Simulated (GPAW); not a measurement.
**Cost against accuracy in the optics of GeSe2**

Settings are changed, step by step, from a base run on GeSe2.

Calculated with GPAW 26.7.0; DFT, PBE, plane-wave PAW (GPAW data sets), scalar-relativistic, RPA, optical limit.

### Step 1. Set-up

The structure is tetragonal, space group I-4 (No. 82). The conventional cell has a = 5.507 Å, b = 5.507 Å, c = 9.937 Å, α = 90.00°, β = 90.00°, γ = 90.00°. Nearest to Se lie 2 Ge at 2.35 to 2.38 Å. Ge has 4 Se at 2.38 Å nearest. Nearest to Ge lie 4 Se at 2.35 Å. Farther neighbours and most contacts between anions are not listed.

Structure file:

```
Se Ge
1.0
    -2.75365    2.75365    4.96870
     2.75365   -2.75365    4.96870
     2.75365    2.75365   -4.96870
Se Ge
4 2
Direct
  0.63800 0.61180 0.50620
  0.86820 0.36200 0.97380
  0.10560 0.13180 0.49380
  0.38820 0.89440 0.02620
  0.25000 0.75000 0.50000
  0.50000 0.50000 0.00000
```

### Step 2. Ground state

First the ground state: is it a metal or has it a gap?

This step: DFT, PBE, plane-wave PAW (GPAW data sets), scalar-relativistic, ground state (GPAW 26.7.0).

File gs.py:

```python
from ase import Atoms
from ase.dft.bandgap import bandgap
from gpaw import GPAW, PW, FermiDirac

atoms = Atoms(['Se', 'Se', 'Se', 'Se', 'Ge', 'Ge'],
              cell=[[-2.75365000, 2.75365000, 4.96870000],
                    [2.75365000, -2.75365000, 4.96870000],
                    [2.75365000, 2.75365000, -4.96870000]],
              scaled_positions=[[0.63800000, 0.61180000, 0.50620000],
                                [0.86820000, 0.36200000, 0.97380000],
                                [0.10560000, 0.13180000, 0.49380000],
                                [0.38820000, 0.89440000, 0.02620000],
                                [0.25000000, 0.75000000, 0.50000000],
                                [0.50000000, 0.50000000, 0.00000000]],
              pbc=[True, True, True])
atoms.calc = GPAW(mode=PW(500), xc='PBE', kpts={'size': (6, 6, 6), 'gamma': True},
                  occupations=FermiDirac(0.05), maxiter=150, txt='gs.txt')
print('energy (eV)', atoms.get_potential_energy())
print('Fermi level (eV)', atoms.calc.get_fermi_level())
print('valence electrons', atoms.calc.get_number_of_electrons())
print('gap (eV)', bandgap(atoms.calc, output=None)[0])
print('direct gap (eV)', bandgap(atoms.calc, direct=True, output=None)[0])
atoms.calc.write('gs.gpw')
```

Run with:

```console
$ OMP_NUM_THREADS=1 python gs.py
```

Numbers of over 12 decimals in the logs are rounded to 6 here.

Log:

```text
__  _  _
 | _ |_)|_||  |
 |__||  | ||/\| - 26.7.0

Versions:
  Python: 3.12.14
  ASE:    3.29.0
  Numpy:  2.5.5
  Scipy:  1.18.1
  Libxc:  7.0.0

Input parameters:
  mode=PW(ecut=500.0),
  kpts=MonkhorstPack(size=(6, 6, 6), gamma=True),
  maxiter=150,
  occupations=Occupations(name='fermi-dirac', width=0.05, fixmagmom=False),
  xc=XC(name='PBE')

Diagonalizing LCAO Hamiltonian
Converting LCAO to pw mode

           Se
[...]
|         22 |        10.800 |     0.000 |
|         23 |        10.800 |     0.000 |

Gap: 1.079 eV
Transition (v -> c):
  (s=0, k=0, n=15, [0.00, 0.00, 0.00]) -> (s=0, k=35, n=16, [0.50, 0.50, 0.50])
Direct/indirect transitions are different
Direct gap: 1.447 eV
Transition at: (s=0, k=0, n=15, [0.00, 0.00, 0.00])

--- standard output ---
energy (eV) -24.279527
Fermi level (eV) 5.226065
valence electrons 32.0
gap (eV) 1.079043
direct gap (eV) 1.447100
[key lines of the parts left out:]
Converged in 9 steps
Free energy:     -24.279527
dipole moment: (-5.371010, -12.535894, 16.156418)  # |e|*Ang
```

Elapsed: 73 s, on 1 thread of Arm Neoverse V2, shared host; peak memory 0.27 GiB.

Numbers from this step:

```
energy                 : -24.28 eV
Fermi energy           : 5.226 eV
gap on the k-mesh      : 1.079 eV
direct gap on the mesh : 1.447 eV
electrons              : 32
```

There is a gap, 1.08 eV on this mesh (points off the mesh can give less), so no carriers' term is needed.

### Step 3. Bands for the response

The response needs many more empty bands than the density does.

This step: DFT, PBE, plane-wave PAW (GPAW data sets), scalar-relativistic, bands at fixed density (GPAW 26.7.0).

File nscf.py:

```python
from ase.dft.bandgap import bandgap
from gpaw import GPAW, FermiDirac

calc = GPAW('gs.gpw').fixed_density(kpts={'size': (8, 8, 8), 'gamma': True}, nbands=71, convergence={'bands': 65},
                                    occupations=FermiDirac(0.001), txt='nscf.txt')
print('gap (eV)', bandgap(calc, output=None)[0])
print('direct gap (eV)', bandgap(calc, direct=True, output=None)[0])
print('top band over the Fermi level (eV)', min(calc.get_eigenvalues(kpt=k)[64] for k in range(len(calc.get_ibz_k_points()))) - calc.get_fermi_level())
calc.write('full.gpw', mode='all')
```

Run with:

```console
$ OMP_NUM_THREADS=1 python nscf.py
```

Log:

```text
Diagonalizing LCAO Hamiltonian
Converting LCAO to pw mode
convergence criteria:
- Maximum integral of absolute [eigenst]ate change: 4e-08 eV^2 / valence electron
maximum number of iterations: 150

SCF iterations
|iter     |      energy | eigst |  dens |
|iter:   1||             | +3.58 |       |
|iter:   2||             | +2.33 |       |
|iter:   3||             | +1.27 |       |
[...]
|iter:  19||             | -6.80 |       |
|iter:  20||             | -7.19 |       |
|iter:  21||             | -7.52c|       |
SCF steps: 21
  __  _  _
 | _ |_)|_||  |
 |__||  | ||/\| - 26.7.0

Versions:
  Python: 3.12.14
  ASE:    3.29.0
  Numpy:  2.5.5
  Scipy:  1.18.1
  Libxc:  7.0.0

Input parameters:
  mode=PW(ecut=500.0),
  convergence={'bands': 65},
  gpts=array([35, 35, 35]),
  kpts=MonkhorstPack(size=(8, 8, 8), gamma=True),
  maxiter=150,
  nbands=71,
  occupations=Occupations(name='fermi-dirac', width=0.001, fixmagmom=False),
  parallel={},
  xc=XC(name='PBE')

--- standard output ---
gap (eV) 1.079043
direct gap (eV) 1.447100
top band over the Fermi level (eV) 21.375306
```

Run time: 16 min. Hardware: 1 thread; peak memory 0.62 GiB.

### Step 4. Dielectric function, RPA

Local fields let the induced charge screen the field inside the cell, which as a rule lowers ε, most along directions where the density is uneven.

This step: DFT, PBE, plane-wave PAW (GPAW data sets), scalar-relativistic, RPA, optical limit (GPAW 26.7.0).

File df.py:

```python
from gpaw.response.df import DielectricFunction

df = DielectricFunction('full.gpw', frequencies={'type': 'nonlinear', 'domega0': 0.03, 'omega2': 8},
                        ecut=50,
                        eta=0.15,
                        nbands=65,
                        txt='df.txt')
for direction in ['x', 'z']:
    df.get_dielectric_function(xc='RPA', direction=direction, filename=f'df_{direction}.csv')
```

Run with:

```console
$ OMP_NUM_THREADS=1 python df.py
```

Log:

```text
Using integrator: PointIntegrator
NonLinearFrequencyDescriptor(from 0.000 to 38.575 eV, 430 points)
Nonperiodic BCs:  [False False False]
Using integrator: PointIntegrator
NonLinearFrequencyDescriptor(from 0.000 to 38.575 eV, 430 points)
Nonperiodic BCs:  [False False False]

Calculating chi0 body with:
    Ground state adapter containing:
    Number of spins: 1
    Number of kpoints: 512
    Number of irreducible kpoints: 78
    Number of completely occupied states: 16
    Number of partially occupied states: 16

    Linear response parametrization:
    q_c: [0.0, 0.0, 0.0]
[...]
Calculating chi0 optical extensions with:
    Ground state adapter containing:
    Number of spins: 1
    Number of kpoints: 512
    Number of irreducible kpoints: 78
    Number of completely occupied states: 16
    Number of partially occupied states: 16

    Linear response parametrization:
    Number of frequency points: 430
    Planewave cutoff: 50.0
    Number of bands: 65
    Number of planewaves: 129
    Broadening (eta): 0.15
Integrating chi0 head and wings.

Symmetries of q_c:
    Direct symmetries (Uq -> q): 4
    Indirect symmetries (TUq -> q): 4
In total 8 allowed symmetries.

78 groups of equivalent kpoints. 84.765625% reduction.

Integral kind: spectral function wings
```

The job ended after 1.8 min (1 thread; peak memory 0.62 GiB).

This step gave:

* electronic dielectric constant ε∞, mean over x, y and z (by symmetry where fewer were run): 8.460
* main peak of Im epsilon, first axis: 4.881 eV

Values under the direct gap are tails of Lorentzian lines. Im ε against photon energy; read off at these points:

```csv
photon energy (eV),E ∥ x,E ∥ z
0.00,0,0
0.50,0.0920,0.134
1.00,0.241,0.385
1.50,0.756,1.65
2.00,3.96,6.90
2.50,6.86,7.58
3.00,5.68,6.26
3.50,4.94,7.18
4.00,5.66,7.29
4.50,8.06,9.95
4.89,8.64,9.24
5.00,8.45,8.82
5.50,7.58,6.31
6.00,6.68,5.10
6.50,5.96,5.08
7.00,5.11,4.57
7.50,4.72,3.77
8.00,4.39,3.09
8.50,4.31,3.12
9.00,3.99,3.39
9.50,3.53,3.36
10.00,3.01,2.89
10.50,2.42,2.33
11.00,2.20,1.89
11.50,1.84,1.67
12.00,1.53,1.42
12.50,1.35,1.39
13.00,1.24,1.34
13.50,1.02,1.12
14.00,0.930,0.958
14.50,0.797,0.891
```

### Step 5. Long-range kernel, α = 0.2 with scissors of 1 eV

A model kernel that shifts strength to the edge, as excitons do.

This step: DFT, PBE, plane-wave PAW (GPAW data sets), scalar-relativistic, linear-response TDDFT with the long-range kernel, α = 0.2, optical limit (GPAW 26.7.0).

File df.py:

```python
from gpaw.response.df import DielectricFunction

df = DielectricFunction('full.gpw', frequencies={'type': 'nonlinear', 'domega0': 0.03, 'omega2': 8},
                        ecut=50,
                        eta=0.15,
                        nbands=65,
                        eshift=1,
                        txt='df.txt')
for direction in ['x']:
    df.get_dielectric_function(xc='LR0.2', direction=direction, filename=f'df_{direction}.csv')
```

Run with:

```console
$ OMP_NUM_THREADS=1 python df.py
```

Log:

```text
Using integrator: PointIntegrator
NonLinearFrequencyDescriptor(from 0.000 to 38.575 eV, 430 points)
Nonperiodic BCs:  [False False False]
Using integrator: PointIntegrator
NonLinearFrequencyDescriptor(from 0.000 to 38.575 eV, 430 points)
Nonperiodic BCs:  [False False False]

Calculating chi0 body with:
    Ground state adapter containing:
    Number of spins: 1
    Number of kpoints: 512
    Number of irreducible kpoints: 78
    Number of completely occupied states: 16
    Number of partially occupied states: 16

    Linear response parametrization:
    q_c: [0.0, 0.0, 0.0]
[...]
Calculating chi0 optical extensions with:
    Ground state adapter containing:
    Number of spins: 1
    Number of kpoints: 512
    Number of irreducible kpoints: 78
    Number of completely occupied states: 16
    Number of partially occupied states: 16

    Linear response parametrization:
    Number of frequency points: 430
    Planewave cutoff: 50.0
    Number of bands: 65
    Number of planewaves: 129
    Broadening (eta): 0.15
Integrating chi0 head and wings.

Symmetries of q_c:
    Direct symmetries (Uq -> q): 4
    Indirect symmetries (TUq -> q): 4
In total 8 allowed symmetries.

78 groups of equivalent kpoints. 84.765625% reduction.

Integral kind: spectral function wings
```

Elapsed: 1.8 min, on 1 thread; peak memory 0.62 GiB.

Read-outs, printed or worked out from the files:

```
electronic dielectric constant ε∞ along x : 7.434
main peak of Im epsilon, first axis       : 5.610 eV
```

The runs together. Im ε against photon energy; read off at these points:

```csv
photon energy (eV),base run,"long-range kernel, α = 0.2 with scissors of 1 eV"
0.00,0,0
0.50,0.0920,0.0445
1.00,0.241,0.0993
1.50,0.756,0.184
2.00,3.96,0.360
2.50,6.86,1.06
3.00,5.68,5.64
3.50,4.94,8.70
4.00,5.66,6.62
4.50,8.06,5.76
4.89,8.64,6.20
5.00,8.45,6.87
5.50,7.58,9.43
5.61,7.27,9.65
6.00,6.68,8.95
6.50,5.96,7.75
7.00,5.11,6.67
7.50,4.72,5.84
8.00,4.39,4.98
8.50,4.31,4.62
9.00,3.99,4.30
9.50,3.53,4.21
10.00,3.01,3.83
10.50,2.42,3.36
11.00,2.20,2.85
11.50,1.84,2.32
12.00,1.53,2.10
12.50,1.35,1.76
13.00,1.24,1.48
13.50,1.02,1.31
14.00,0.930,1.21
14.50,0.797,1.00
```

ε∞ along x goes from 8.15 to 7.43 and the main peak goes from 4.88 to 5.61 eV, at about the same cost with the bands' step included (this step alone took 1.8 min, against 1.8 min). Kernel and scissors change together here, so their effects are mixed. The two runs hold different numbers of directions, so their times don't compare closely.

### Step 6. Another setting tried

In this try the input is made faulty on purpose, to show what that does.

This step: DFT, PBE, plane-wave PAW (GPAW data sets), scalar-relativistic, RPA, optical limit (GPAW 26.7.0).

File df.py:

```python
from gpaw.response.df import DielectricFunction

df = DielectricFunction('full.gpw', frequencies={'type': 'nonlinear', 'domega0': 0.03, 'omega2': 8},
                        ecut=1,
                        eta=0.15,
                        nbands=65,
                        txt='df.txt')
for direction in ['x']:
    df.get_dielectric_function(xc='RPA', direction=direction, filename=f'df_{direction}.csv')
```

Run with:

```console
$ OMP_NUM_THREADS=1 python df.py
```

Log:

```text
Using integrator: PointIntegrator
NonLinearFrequencyDescriptor(from 0.000 to 38.575 eV, 430 points)
Nonperiodic BCs:  [False False False]
Using integrator: PointIntegrator
NonLinearFrequencyDescriptor(from 0.000 to 38.575 eV, 430 points)
Nonperiodic BCs:  [False False False]

Calculating chi0 body with:
    Ground state adapter containing:
    Number of spins: 1
    Number of kpoints: 512
    Number of irreducible kpoints: 78
    Number of completely occupied states: 16
    Number of partially occupied states: 16

    Linear response parametrization:
    q_c: [0.0, 0.0, 0.0]
    Number of frequency points: 430
    Planewave cutoff: 1.0
    Number of bands: 65
    Number of planewaves: 1
    Broadening (eta): 0.15

Integrating chi0 body.

Symmetries of q_c:
    Direct symmetries (Uq -> q): 4
    Indirect symmetries (TUq -> q): 4
In total 8 allowed symmetries.

78 groups of equivalent kpoints. 84.765625% reduction.

Integral kind: spectral function

Calculating chi0 optical extensions with:
    Ground state adapter containing:
    Number of spins: 1
    Number of kpoints: 512
    Number of irreducible kpoints: 78
    Number of completely occupied states: 16
    Number of partially occupied states: 16

    Linear response parametrization:
    Number of frequency points: 430
    Planewave cutoff: 1.0
    Number of bands: 65
    Number of planewaves: 1
    Broadening (eta): 0.15
Integrating chi0 head and wings.

Symmetries of q_c:
    Direct symmetries (Uq -> q): 4
    Indirect symmetries (TUq -> q): 4
In total 8 allowed symmetries.

78 groups of equivalent kpoints. 84.765625% reduction.

Integral kind: spectral function wings
```

Wall time 1.8 min (1 thread); peak memory 0.32 GiB.

The run finished. A setting was moved off its sound value on purpose, so it serves as a test and not as the result.

The fault put into the input: a local-field cutoff so low that hardly any G vector is left.

The cure is to go back to the base run's input.

ε∞ along x goes from 8.15 to 10.0 and the main peak goes from 4.88 to 4.76 eV, at about the same cost with the bands' step included (this step alone took 1.8 min, against 1.8 min).

The runs together. Im ε against photon energy; read off at these points:

```csv
photon energy (eV),sound run,this run
0.00,0,0
0.50,0.0920,0.117
1.00,0.241,0.305
1.50,0.756,0.947
2.00,3.96,4.96
2.50,6.86,8.17
3.00,5.68,6.85
3.50,4.94,6.68
4.00,5.66,9.13
4.50,8.06,12.8
4.75,8.56,13.4
4.89,8.64,13.3
5.00,8.45,13.0
5.50,7.58,10.8
6.00,6.68,8.91
6.50,5.96,7.24
7.00,5.11,5.77
7.50,4.72,5.11
8.00,4.39,4.81
8.50,4.31,4.82
9.00,3.99,3.88
9.50,3.53,3.09
10.00,3.01,2.49
10.50,2.42,2.14
11.00,2.20,1.78
11.50,1.84,1.52
12.00,1.53,1.27
12.50,1.35,1.10
13.00,1.24,0.966
13.50,1.02,0.792
14.00,0.930,0.773
14.50,0.797,0.732
```

[end of part 1 of 2]

[Machine, clock and banner lines and Python warnings are left out of the logs.]

[Logs are printed without paths, hosts, clocks, repeated set-up lines and the standing remarks that a program may print on its own settings, such as how far it seeks lower states.]

[Hosts, paths, dates, database ids (printed as entryN), source tags and the programs' standing remarks are cut or masked in the printed files.]
